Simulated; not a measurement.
# How TlBr (Pm-3m) expands on warming, part 3 of 4

How much does TlBr expand with temperature?

DFT RPBE, scalar-relativistic, plane waves, PAW.

So far. Step 2 (Probe on a coarse mesh): The start is under 3.3 GPa at this level and looks like an insulator or semiconductor on this mesh. Step 5 (Tight relaxation): The residual pressure is -4.7e-5 GPa, small enough for phonons.

**7. The quasi-harmonic study**

The study relaxes the crystal at several strains, solves the phonons on some of them and minimises the free energy at each temperature (static energy, vibrations, the electrons in a metal, and PV under a set pressure); the q-mesh sets how far the force constants reach.

File input.yaml:

```yaml
crystal:
  lattice:
    - [4.2032053222, 0.0, 0.0]
    - [0.0, 4.2032053222, 0.0]
    - [0.0, 0.0, 4.2032053222]
  atoms:
    - { symbol: Tl, position: [0.0, 0.0, 0.0] }
    - { symbol: Br, position: [0.5, 0.5, 0.5] }
kpoints:
  mp_grid: { grid: [6, 6, 6] }
hamiltonian:
  xc: rpbe
scf:
  occupations: { method: fixed }
output:
  eigenvalues: true
phonons:
  method: dfpt
  qmesh: [2, 2, 2]
  temperatures: { t_max: 500.0, t_step: 25 }
  thermal_expansion: {}
```

On the command line:

```console
dft run input.yaml --threads 4 --pin off --max-ram 8192MiB --backend cpu --events-out ev --progress --plain --runs-dir out
```

Numbers of over 12 decimals in the logs are rounded to 6 here.

What it wrote:

```text
The last accepted step is kept in <dir> (removed where the run ends without a failure and the disk answers)
Engine: dft, x86_64-unknown-linux-gnu
Pseudopotentials: kind: paw
Pseudopotential: Tl, paw, valence charge 13, recommended cutoff 420 eV (normal), Tl.paw
Pseudopotential: Br, paw, valence charge 7, recommended cutoff 420 eV (normal), Br.paw
Functional definition: RPBE
  parameter kappa = 0.804
  parameter beta = 0.066725
  exchange = rpbe_x(kappa = kappa, mu = beta*pi^2/3)
  correlation = pbe_c(beta = beta)
Crystal: 2 atoms, lattice volume = 74.258 Å³
Basis set: ecut = 487.2 eV, 1839 PW (Γ), exchange–correlation on 64×64×64 points (8 copies of the dense FFT grid, shifted against one another)
Bands: 14, of which v1, the nominal top of the filled ones, is band 10 counted from 1 (9 counted from 0)
Symmetry: 48 space group operations
Space group: Pm-3m (ITA 221), of the structure as read, at distance tolerance 4.2e-5 Å
k-points: 20 of 216
Non-local potential: Tl, projectors of the file, l = 0: 2, l = 1: 2, l = 2: 2, l = 3: 1
Non-local potential: Br, projectors of the file, l = 0: 2, l = 1: 2, l = 2: 2
PAW form: soft (Blöchl's): semilocal exchange-correlation on the pseudo side does not see the compensation charge
PAW frozen core: Tl, regenerated for the run's functional, and the local potential with it (the file was generated under x = pbe(κ = 0.804, μ = 0.219515), c = pbe(β = 0.066725))
PAW frozen core: Br, regenerated for the run's functional, and the local potential with it (the file was generated under x = pbe(κ = 0.804, μ = 0.219515), c = pbe(β = 0.066725))
PAW one-centre angular grid: Tl, 590 points (default); XC on 64 Gauss nodes
PAW one-centre angular grid: Br, 110 points (default); XC on 64 Gauss nodes
Initial density: superposition of atomic densities (neutral atoms: chi_scale 0, normalization atom), corrected by the library's trained network
Initial wavefunctions: pseudopotential atomic-orbital guess
Functional: x = rpbe, c = pbe(β = 0.066725)
SCF iter   1: F=—  HF=-14250.359946 eV  |F-HF|=—  |Δ(HF+E_count)|=         —  Δρ=3.04e-3  dr2=1.34e-2  ethr=1.77e-3  ⟨swp⟩=4.8  Hψ=1288  notcnv=0  defer=32
preconditioner: auto → Resta (q_TF=auto, 2.192 Å⁻¹)  ε∞=3.3  [insulator: Δε(μ)=2.418 eV  Ē_g=12.803 eV  n_scr=18 (ndim 8)  ℏωp=19.3 eV  f_vac=0.000  ε∞_Penn≈3.3]
SCF iter   2: F=—  HF=-14250.357494 eV  |F-HF|=—  |Δ(HF+E_count)|=   2.45e-3  Δρ=1.17e-3  dr2=9.22e-4  ethr=6.72e-5  ⟨swp⟩=2.5  Hψ=616  notcnv=0  defer=34
SCF iter   3: F=—  HF=-14250.357563 eV  |F-HF|=—  |Δ(HF+E_count)|=   6.85e-5  Δρ=5.47e-4  dr2=2.47e-4  ethr=4.61e-6  ⟨swp⟩=2.5  Hψ=503  notcnv=0  defer=34
[...]
relax step   1: F+E_penalty+E_count = -14250.35772775 eV  Δ(F+E_penalty+E_count) = +0.000e0 eV  max|allowed force component| = 3.501e-30 eV/Å  Δτ_max = 0.0000 Å  (9 SCF iters, accepted)
SCF converged after 9 iterations
Free energy (F): -14250.357728 eV
Harris-Foulkes:  -14250.357728 eV  (|F-HF|=1.82e-12)
Internal energy: -14250.357728 eV  (E = F + TS)
E sigma→0 (E₀):  -14250.357728 eV
Fermi energy:    3.303684 eV
--- Per-component energies (eV) ---
  E_band       = -71.276978
  E_kinetic    = 463.585617
  E_local      = -1335.599996  (includes V_loc(G=0)·N_el)
  E_nonlocal   = 387.068961
  E_hartree    = 468.973138
  E_xc         = -496.260523
  E_vxc        = -244.364622  (∫ρ·V_xc dr)
  E_paw        = -12428.653496  (= ΣΔE_a)
  E_vpaw       = -279.913230  (= ΣTr[D̂ρ^β])
  E_aug_tail   = 0.000023  (compensation charges beyond the density's cutoff)
  E_ewald      = -1309.510977
  E_core_change = 0.039525  (= ΣΔE_core)
  E_smearing   = -0.000000  (= −TS)
  E_closure    = 0.000000  (closes the sum)
  Σ components = -14250.357728   (vs F -14250.357728, Δ=0.00e0)
--- Forces (eV/Å), atoms counted from 1 ---
  atom   1  Tl    -0.00000000     0.00000000    -0.00000000
  atom   2  Br     0.00000000    -0.00000000     0.00000000
  max |Σ_I F_I| component: 6.67e-30 eV/Å
--- Stress (GPa, compression-positive) ---
       -0.000422       0.000000       0.000000
        0.000000      -0.000422       0.000000
        0.000000       0.000000      -0.000422
  P = ⅓ Tr σ = -0.0004 GPa (-0.004 kbar)
--- Band table (eV; the first three rows and the last of 20) ---
  k-point 0: bands = [... 6 lower, -0.9502, 2.6390, 2.6390, 2.6390, 10.0476, 10.0476, 10.0476, 10.8609]
  k-point 1: bands = [... 6 lower, -1.0445, 2.6985, 2.7184, 2.7184, 8.4174, 9.8182, 9.8182, 11.0374]
  k-point 2: bands = [... 6 lower, -1.2472, 2.8878, 2.8878, 2.9931, 6.5687, 9.3508, 9.3508, 11.5278]
  k-point 19: bands = [... 6 lower, 0.4610, 2.1332, 2.1332, 2.1332, 6.1371, 6.1371, 6.1371, 15.4003]
── thermal expansion: 3 new cells, 3 in all ──
thermal expansion: relaxation of cell 2
thermal expansion: relaxation of cell 3
── thermal expansion: 2 new cells, 5 in all ──
thermal expansion: relaxation of cell 4
thermal expansion: lower-state search of cell 4
thermal expansion: phonons of cell 4
WARN: thermal expansion: vibrations_at_or_below_zero in the phonons of 1 cell: 4
this run last wrote the structure of step 1 to <dir>
--- Relaxed structure (1 steps of the walk, 1 accepted, 0 SCFs on fresh bases) ---
  F+E_penalty+E_count = -14250.35772775 eV   max|allowed force component| = 3.501e-30 eV/Å
  atoms:
    - { symbol: Tl, position: [0.0, 0.0, 0.0] }
    - { symbol: Br, position: [0.5, 0.5, 0.5] }
--- Thermal expansion: 5 cells in 2 rounds, 0 GPa ---
  no lower state was reached at cell 4
  not told: vibrations stand at or below zero in cell 4 (1.875 modes a cell, the lowest at -29.6 cm⁻¹): the crystal is at no minimum there, or its k-points are too few: type the crystal that it becomes, another pressure, or a denser kpoints.mp_grid, in a new run
  vibrations_at_or_below_zero in the phonons of 1 cell: 4
Error: vibrations stand at or below zero in cell 4 (1.875 modes a cell, the lowest at -29.6 cm⁻¹): the crystal is at no minimum there, or its k-points are too few: type the crystal that it becomes, another pressure, or a denser kpoints.mp_grid, in a new run
```

It took 23 s on 4 threads of Intel Xeon 6975P-C (Granite Rapids), shared host; peak memory 0.71 GiB.

The run ended with an error.

The program's message: “vibrations stand at or below zero in cell 4 (1.875 modes a cell, the lowest at -29.6 cm⁻¹): the crystal is at no minimum there, or its k-points are too few: type the crystal that it becomes, another p …”

**8. Phonons of the refused cell**

The study refused this cell, so its phonons are run alone to see which modes are imaginary.

input.yaml, the sections that differ from step 7:

```yaml
phonons:
  method: dfpt
  dielectric: true
  rigid_motions: translations
  qmesh: [2, 2, 2]
  temperatures: { t_max: 1000, t_step: 50 }
  qpath:
    path:
      - [[0.0, 0.0, 0.0], [0.0, 0.5, 0.0], [0.5, 0.5, 0.0], [0.0, 0.0, 0.0], [0.5, 0.5, 0.5], [0.0, 0.5, 0.0]]
      - [[0.5, 0.5, 0.5], [0.5, 0.5, 0.0]]
    npoints: 10
# crystal, kpoints, hamiltonian, scf, output: as in step 7
```

What it wrote:

```text
[...]
Crystal: 2 atoms, lattice volume = 74.258 Å³
Basis set: ecut = 420 eV, 1419 PW (Γ), exchange–correlation on 60×60×60 points (8 copies of the dense FFT grid, shifted against one another)
Bands: 14, of which v1, the nominal top of the filled ones, is band 10 counted from 1 (9 counted from 0)
Symmetry: 48 space group operations
k-points: 40 of 216 (irreducible under 8 space group operations, time reversal used)
[...]
SCF iter   1: F=—  HF=-14250.358590 eV  |F-HF|=—  |Δ(HF+E_count)|=         —  Δρ=3.05e-3  dr2=1.35e-2  ethr=1.77e-3  ⟨swp⟩=4.8  Hψ=2517  notcnv=0  defer=61
[...]
SCF iter   9: F=-14250.356156 eV  HF=-14250.356156 eV  |F-HF|=3.64e-12  |Δ(HF+E_count)|=  5.46e-12  Δρ=3.39e-8  dr2=2.03e-12  ethr=1.00e-12  ⟨swp⟩=8.6  Hψ=3552  notcnv=0
SCF 1 converged in 9 iterations: F = -14250.356156 eV  dr2 = 2.03e-12
[...]
DFPT response loops at Γ: preconditioner auto → none (the input reference at scf.mixing.eps_inf says where Resta's filter doesn't serve); β = 0.50; Broyden in place of MSR1
── the response to a field inside a basis, on 6×6×6 k-points: an SCF that follows is theirs, and a resumed run solves both again ──
Bands: 11, of which v1, the nominal top of the filled ones, is band 10 counted from 1 (9 counted from 0)
k-points: 10 of 216
[...]
Eigensolver: Dense (10 Hₖ)
SCF iter   1: F=—  HF=-14250.354776 eV  |F-HF|=—  |Δ(HF+E_count)|=         —  Δρ=4.68e-5  dr2=5.96e-7  ethr=1.00e-1
[...]
SCF iter   3: F=-14250.354781 eV  HF=-14250.354781 eV  |F-HF|=5.85e-9  |Δ(HF+E_count)|=   1.37e-6  Δρ=2.12e-6  dr2=2.87e-9  ethr=7.55e-10
SCF 1 converged in 3 iterations: F = -14250.354781 eV  dr2 = 2.87e-9
[...]
WARN: field response: ε∞ stands inside a basis, on 6×6×6 points; the force constants stand on the 6×6×6 k-mesh, whose period is 13.17 times the interband length at k = (0.0000, 0.0000, -0.5000), direct gap 2.388 eV, under 14: take them and everything formed from them as unconverged, and compare with a denser kpoints.mp_grid
NSCF: frozen V_eff on 20 k-points
[...]
DFPT response loops at q = (0, 0, -0.5) (fractional): preconditioner auto → Resta (q_TF=auto, 2.192 Å⁻¹)  ε∞=5.0 (no band partly filled); β = 1.00, the filter's whole step (`scf.mixing.beta` (0.50) is not read by the response loops at its default; to damp them type it under 1.00, their step now; it binds the ground state too); Broyden in place of MSR1
[...]
SCF converged after 9 iterations
Free energy (F): -14250.356156 eV
[...]
Internal energy: -14250.356156 eV  (E = F + TS)
E sigma→0 (E₀):  -14250.356156 eV
Fermi energy:    3.303697 eV
[...]
--- Band table (eV; the first three rows and the last of 40) ---
  k-point 0: bands = [... 6 lower, -0.9504, 2.6392, 2.6392, 2.6392, 10.0479, 10.0479, 10.0479, 10.8612]
  k-point 1: bands = [... 6 lower, -1.0446, 2.6986, 2.7185, 2.7185, 8.4176, 9.8184, 9.8184, 11.0377]
  k-point 2: bands = [... 6 lower, -1.2473, 2.8879, 2.8879, 2.9932, 6.5689, 9.3511, 9.3511, 11.5280]
  k-point 39: bands = [... 6 lower, 0.4607, 2.1333, 2.1333, 2.1333, 6.1372, 6.1372, 6.1372, 15.4008]
--- Phonons (Γ-DFPT): 2 representative perturbations + reference, on 40 of 216 k-points (Σ response iterations 6) ---
  k mesh reduced under 8 symmetry operations, with k and −k counted as one. Each operation leaves every solved perturbation unchanged. A smaller set is not considered because the run solves the response to a homogeneous field
  ASR residual: 7.483e-5 → 0.000e0 eV/Å²; symmetrization residual: 2.813e-5 eV/Å²
  ASR residual per site (eV/Å²): 2.53e-5 7.48e-5
  Γ frequencies (cm⁻¹): -29.59 -29.59 -29.59 0.00 0.00 0.00
  ε∞ (high-frequency dielectric tensor):
        4.923610     0.000000     0.000000
        0.000000     4.923610     0.000000
        0.000000     0.000000     4.923610
  softest optical mode at Γ: -29.59 cm⁻¹; the repairs (sum rule, projections) moved no ω² at Γ by more than (0.91 cm⁻¹)²
  Born effective charges Z* (e; rows j = field, columns β = displacement):
    site 0:
         1.95390    0.00000    0.00000
         0.00000    1.95390    0.00000
         0.00000    0.00000    1.95390
    site 1:
        -1.95390   -0.00000    0.00000
        -0.00000   -1.95390    0.00000
         0.00000    0.00000   -1.95390
  Z* charge neutrality: 3.683e-3 e pre-enforcement
  solved inside a basis spanned on kpoints, on 6×6×6 k-points, its susceptibility summed on 10×10×10: ε∞ is read to err by 1.6e-2, Z* by 1.6e-2 e (field_mesh: kpoints solves on kpoints); Z* is corrected for what the basis lacks
  optical modes at Γ without the LO–TO term, one row a degenerate level:
      ω (cm⁻¹)  modes    IR ((D/Å)²/amu)
        -29.59      3             4.5998
  optical modes at Γ + LO–TO along q̂ = [1.0000, 0.0000, 0.0000]:
      ω (cm⁻¹)  modes    IR ((D/Å)²/amu)
        -29.59      2             3.0665
         89.83      1             1.5333
  optical modes at Γ + LO–TO along q̂ = [0.0000, 1.0000, 0.0000]:
      ω (cm⁻¹)  modes    IR ((D/Å)²/amu)
        -29.59      2             3.0665
         89.83      1             1.5333
  optical modes at Γ + LO–TO along q̂ = [0.0000, 0.0000, 1.0000]:
      ω (cm⁻¹)  modes    IR ((D/Å)²/amu)
        -29.59      2             3.0665
         89.83      1             1.5333
--- Phonons (arbitrary-q DFPT): 4 irreducible q on the 2×2×2 mesh ---
  q = [0.0000, 0.0000, 0.0000] (star 1, of the zone-centre solve; hermiticity 3.04e-4, symmetrization 6.51e-12): -29.59 -29.59 -29.59 -0.00 -0.00 0.00
  q = [0.0000, 0.0000, -0.5000] (star 3, 4 solved perturbations in 208 linear systems a pass and spin channel, the states on 64 of 216 k-point pairs; hermiticity 2.02e-13, symmetrization 1.95e-11): -14.82 -14.82 19.40 19.40 55.10 87.98
[...]
q = [-0.5000, -0.5000, -0.5000] (star 1, 2 solved perturbations on 40 of 216 k-point pairs; hermiticity 1.29e-13, symmetrization 6.84e-11): 29.31 29.31 29.31 65.48 65.48 65.48
  sum rule: each row above includes the acoustic sum rule's correction from the zone centre's row sums; it moved no ω² by more than (0.50 cm⁻¹)²
  mesh force constants: q→R imaginary residual 1.68e-17; ASR residual 7.483e-5 → 0.000e0 eV/Å²; symmetrization residual 8.882e-16 eV/Å²
  interpolated dispersion: 63 rows × 6 modes
  density of states and harmonic sums: on the 16×16×16 q-mesh, interpolated from the force constants of a 2×2×2 supercell (with the dipole–dipole term)
  largest difference from the sums on the solved wave vectors: F 3.86e-1 eV, S 4.86e-4 and C_V 1.00e-4 eV/K
  zero-point energy: 0.011193 eV/cell   skipped modes (ω ≤ 0): 193, of them read as no rigid motion or as one in doubt: 190 (1.089e0 modes/cell left out, lowest -29.59 cm⁻¹)   left out of the sums: 1.82e-1 of the cell's modes: C_V's classical limit lies that fraction below 3 k_B per atom; for a crystal, a wire or a layer, F and S can be off by more, and a phonons.interpolated_qmesh denser along its periods is the remedy for the sampling
```

Run time: 12 s. Hardware: 4 threads; peak memory 0.58 GiB; 40 s of CPU time.

Numbers from this step:

- Γ frequencies: -29.59, -29.59, -29.59, 0, 0, 0 cm⁻¹ (negative: imaginary)
- lowest frequency on the path: -29.59 cm⁻¹
- point group: m-3m
- highest frequency: 89.8 cm⁻¹

ε∞:

```
4.92 0.00 0.00
0.00 4.92 0.00
0.00 0.00 4.92
```

Born charge (rows field, columns displacement) (e), principal values of the symmetric part by kind of site:

```
atom  atoms with these values    low  middle   high   mean
 Tl1                        1   1.95    1.95   1.95   1.95
 Br2                        1  -1.95   -1.95  -1.95  -1.95
```

In full for Br2:

```
-1.95  0.00  0.00
 0.00 -1.95  0.00
 0.00  0.00 -1.95
```

[end of part 3 of 4]

[Logs are printed without paths, hosts, clocks, repeated set-up lines and the standing remarks that a program may print on its own settings, such as how far it seeks lower states.]

[Hosts, paths, dates, database ids (printed as entryN), source tags and the programs' standing remarks are cut or masked in the printed files.]

[A step with changed settings may run another functional than the one named; its input shows which.]
